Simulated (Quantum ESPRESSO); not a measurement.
# N K-edge XANES of SrHfN2 (R-3m), part 4 of 4

What does one-electron theory with a core hole give for the N K edge of SrHfN2 (R-3m)?

Quantum ESPRESSO 7.5; X-ray absorption near-edge structure, plane-wave PAW LDA, one-electron final states by a Lanczos continued fraction.

So far. Step 8 (Spectrum with XCH, N atom 3): Main maxima below 24 eV (height): 3.1 eV (1.67), 8.0 eV (2.14), 10.0 eV (1.33), 14.7 eV (0.71) and 21.6 eV (0.80).  Step 8 (Spectrum with XCH, N atom 3): The total-energy difference is 399.44 eV. One term is added: -7.76 eV, since the hole is spin-paired here and a spin-polarised one costs that much less in the free atom (computed apart). The photon energy is then 391.68 eV.

## Step 10: Supercell with XCH, N atom 3

Level of this step: plane-wave PAW DFT, LDA, scalar-relativistic, self-consistent field (Quantum ESPRESSO).

Another set-up is tried: occupations to [fd, 0.1].

The input, scf.in:

```
&control
   calculation='scf', prefix='x', pseudo_dir='../pp', outdir='tmp', tprnfor=.true.
/
&system
   ibrav=0, nat=12, ntyp=4, nbnd=60
   ecutwfc=46, ecutrho=370
   occupations='smearing', smearing='fd', degauss=0.1
/
&electrons
   conv_thr=1.2e-07, electron_maxstep=120
   mixing_beta=0.5
/
ATOMIC_SPECIES
Hf 1.0 Hf.lda-spn-kjpaw.UPF
Sr 1.0 Sr.lda-spn-kjpaw.UPF
N0 1.0 N.lda-n-kjpaw-1sch.UPF
N 1.0 N.lda-n-kjpaw.UPF
CELL_PARAMETERS angstrom
  0.00000000 5.81402034 0.00000000
  5.03508932 2.90701017 0.00000000
  -1.67836311 -0.96900339 -5.92202800
ATOMIC_POSITIONS crystal
Hf   0.00000000 0.50000000 0.50000000
Hf   0.33333333 0.83333333 0.50000000
Hf   0.66666667 0.16666667 0.50000000
Sr   0.00000000 0.00000000 0.00000000
Sr   0.33333333 0.33333333 0.00000000
Sr   0.66666667 0.66666667 0.00000000
N0   0.00000000 0.23263200 0.69789600
N    0.33333333 0.56596533 0.69789600
N    0.66666667 0.89929867 0.69789600
N    0.00000000 0.76736800 0.30210400
N    0.33333333 0.10070133 0.30210400
N    0.66666667 0.43403467 0.30210400
K_POINTS automatic
5 5 4 0 0 0
```

On the command line:

```bash
OMP_NUM_THREADS=1 mpirun --oversubscribe --bind-to none -np 4 pw.x -nk 4 -in scf.in > scf.out
```

Output:

```text
     [... banner and references ...]
[banner, memory and clock lines left out]
using ibrav=0 with symmetry is DISCOURAGED, use correct ibrav instead

     G-vector sticks info

     bravais-lattice index     =            0
     lattice parameter (alat)  =      10.9869  a.u.
     unit-cell volume          =    1169.9055 (a.u.)^3
     number of atoms/cell      =           12
     number of atomic types    =            4
[...]
atom    1 type  1   force =     0.01429461    0.00825300    0.00872375
     atom    2 type  1   force =    -0.01425435    0.00815915    0.00867544
     atom    3 type  1   force =    -0.00006114   -0.01642420    0.00867544
[...]
atom   11 type  4   force =    -0.00059318    0.00152940   -0.02562104
     atom   12 type  4   force =     0.00102791   -0.00127841   -0.02562104

     Total force =     0.064945     Total SCF correction =     0.000348

     XML data file, charge density, pseudopotentials, collected wavefunctions
[key lines of the parts left out:]
!    total energy              =   -2967.07412584 Ry
the Fermi energy is    12.9699 ev
convergence has been achieved in  11 iterations
```

Elapsed: 93 s, on 4 MPI ranks of Arm Neoverse V2, shared host; peak memory 0.31 GiB.

The run finished. A setting was moved off its sound value on purpose, so it serves as a test and not as the result.

The fault put into the input: the smearing is far too wide.

## Step 11: Spectrum with XCH, N atom 3

Another set-up is tried: occupations to [fd, 0.1].

The input, xspectra.in:

```
&input_xspectra
   calculation='xanes_dipole', edge='K'
   prefix='x', outdir='tmp', xiabs=3, xe0=12.9699
   xonly_plot=.false., x_save_file='xanes.sav'
   xniter=3000, xcheck_conv=20, xerror=0.005
   xcoordcrys=.false., xepsilon(1)=1, xepsilon(2)=0, xepsilon(3)=0
/
&plot
   xnepoint=413, xemin=-10, xemax=45, terminator=.true., cut_occ_states=.true.
   xgamma=0.4
/
&pseudos
   filecore='../N.wfc'
/
&cut_occ
   cut_desmooth=0.1, cut_stepl=0.05, cut_stepu=0.05, cut_ierror=1e-5
/
4 4 3 0 0 0
```

On the command line:

```bash
OMP_NUM_THREADS=1 mpirun --oversubscribe --bind-to none -np 4 xspectra.x -nk 4 -in xspectra.in > xspectra.out
```

Output:

```text
     [... banner and references ...]
Reading input_file

     calculation: xanes_dipole

     xepsilon  [cartesian coordinates]:   1.000000   0.000000   0.000000

     xonly_plot: FALSE
        => complete calculation: Lanczos + spectrum plot

     filecore (core-wavefunction file): ../N.wfc

     main plot parameters:
        cut_occ_states: TRUE
        gamma_mode:  constant
        -> using xgamma [eV]:  0.40
        xemin [eV]: -10.00
        xemax [eV]:  45.00
        xnepoint:  413
        xe0 [eV]:  12.969900 (energy zero read in input file)

[...]
Results of STEP 1 successfully written in x_save_file
     x_save_file name:
     ->  xanes.sav
     x_save_file version:  2

     ... End STEP 1 ...

     ... Begin STEP 2 ...

     The spectrum is calculated using the following parameters:
        xe0 [eV]:   12.9699
        the occupied states are elimintate from the spectrum
        xemin [eV]: -10.00
        xemax [eV]:  45.00
        xnepoint:  413
        constant broadening parameter [eV]:    0.400
        Core level energy [eV]:  -409.9
         (from electron binding energy of neutral atoms in X-ray data booklet)

     Cross-section successfully written in xanes.dat

     ... End STEP 2 ...

                                END JOB XSpectra
```

Run time: 1.9 min. Hardware: 4 MPI ranks; peak memory 0.21 GiB.

The run finished. A setting was moved off its sound value on purpose, so it serves as a test and not as the result.

The fault put into the input: the smearing is far too wide.

This run also has another mesh (4×4×3 against 6×6×5), so the 11 % r.m.s. difference can't be laid on the changed setting alone. The highest intensity below 16 eV goes from 8.0 eV (2.14) to 8.4 eV (2.18).

```
E (eV)  first run  this run
  -2.0       0.06      0.05
  -0.5       0.15      0.12
   1.0       0.70      0.55
   2.5       1.51      1.20
   4.0       1.17      1.40
   5.5       1.49      1.33
   7.0       1.84      1.77
   8.5       1.85      2.15
  10.0       1.33      1.32
  11.5       0.72      0.75
  13.0       0.56      0.52
  14.5       0.70      0.73
  16.0       0.44      0.51
  17.5       0.40      0.38
  19.0       0.58      0.55
  20.5       0.69      0.68
  22.0       0.77      0.78
  23.5       0.65      0.68
  25.0       0.92      0.91
  26.5       1.32      1.26
  28.0       0.74      0.81
  29.5       0.60      0.61
  31.0       0.53      0.46
```

## Step 12: What the core hole does

Both curves are counted from their own zero, so only the shift of weight within the empty states shows.

```
E (eV)  no hole   XCH
  -2.0     0.04  0.06
  -1.0     0.05  0.10
   0.0     0.12  0.29
   1.0     0.30  0.70
   2.0     0.56  1.22
   3.0     0.80  1.66
   4.0     1.25  1.17
   5.0     1.24  1.17
   6.0     0.89  1.78
   7.0     1.22  1.84
   8.0     1.42  2.13
   9.0     1.86  1.43
  10.0     1.98  1.33
  11.0     1.65  0.92
  12.0     1.77  0.57
  13.0     0.97  0.56
  14.0     0.72  0.61
  15.0     0.69  0.70
  16.0     0.85  0.44
  17.0     0.58  0.37
  18.0     0.41  0.47
  19.0     0.44  0.58
  20.0     0.55  0.63
  21.0     0.58  0.73
  22.0     0.66  0.77
  23.0     0.76  0.69
  24.0     0.63  0.74
  25.0     0.61  0.92
  26.0     0.79  1.06
  27.0     0.85  1.29
  28.0     1.44  0.74
  29.0     1.04  0.63
  30.0     0.80  0.56
  31.0     0.69  0.53
  32.0     0.60  0.54
```

With each curve scaled to its own mean, the area from −2 to 6 eV with the hole is 7.2 against 4.8, and the centre of weight from −1 to 20 eV moves by -1.4 eV: the hole pulls the absorber's empty states down.

## Step 13: What came out

| Item | Value |
| --- | --- |
| absorber and edge | N K, atom 3 of the ground-state input (counted from 1) |
| surroundings | 3 Hf at 2.26 Å and 3 Sr at 2.64 Å (distorted octahedral, site symmetry 3m) |
| highest intensity below 16 eV | 8.0 eV above the zero, height 2.14 |
| photon energy of the zero, with the added terms | 391.7 eV (raw 399.4 eV; LDA puts this hole about 4 eV below PBE, itself good to a few eV) |

The N K edge of atom 3, with 3 Hf at 2.26 Å and 3 Sr at 2.64 Å (distorted octahedral, site symmetry 3m), has its highest intensity of the first 16 eV at 8.0 eV above the zero, near 400 eV in photon energy (LDA puts this hole about 4 eV below PBE, itself good to a few eV), 2.1 times the mean level of the first 20 eV (Lorentzian half width 0.4 eV). With each curve scaled to its own mean, the area from −2 to 6 eV with the hole is 7.2 against 4.8, and the centre of weight from −1 to 20 eV moves by -1.4 eV: the hole pulls the absorber's empty states down. At the N K edge of atom 3 polarisation matters most near 6.3 eV, where the curves differ by 0.4 on this scale. 2 further runs of this session are left out of this account as redundant. The holes are only 5.8 Å apart, so the shape is probably not converged with cell size; no larger cell was run here. The structure is a computed Materials Project entry and may be a hypothetical form.

[Banner, clock and machine lines of the logs are left out without a mark of their own.]

[Logs are printed without paths, hosts, clocks, repeated set-up lines and the standing remarks that a program may print on its own settings, such as how far it seeks lower states.]

[Hosts, paths, dates, database ids (printed as entryN), source tags and the programs' standing remarks are cut or masked in the printed files.]

[Lists of maxima count a maximum above −3 eV only where it reaches 4 % of the highest in the window and stands out from its surroundings by 2 % of it (1.5 % where it reaches 55 %); shoulders and weaker maxima are passed over, and of the rest the first, up to two pre-edge ones and the few strongest are named.]
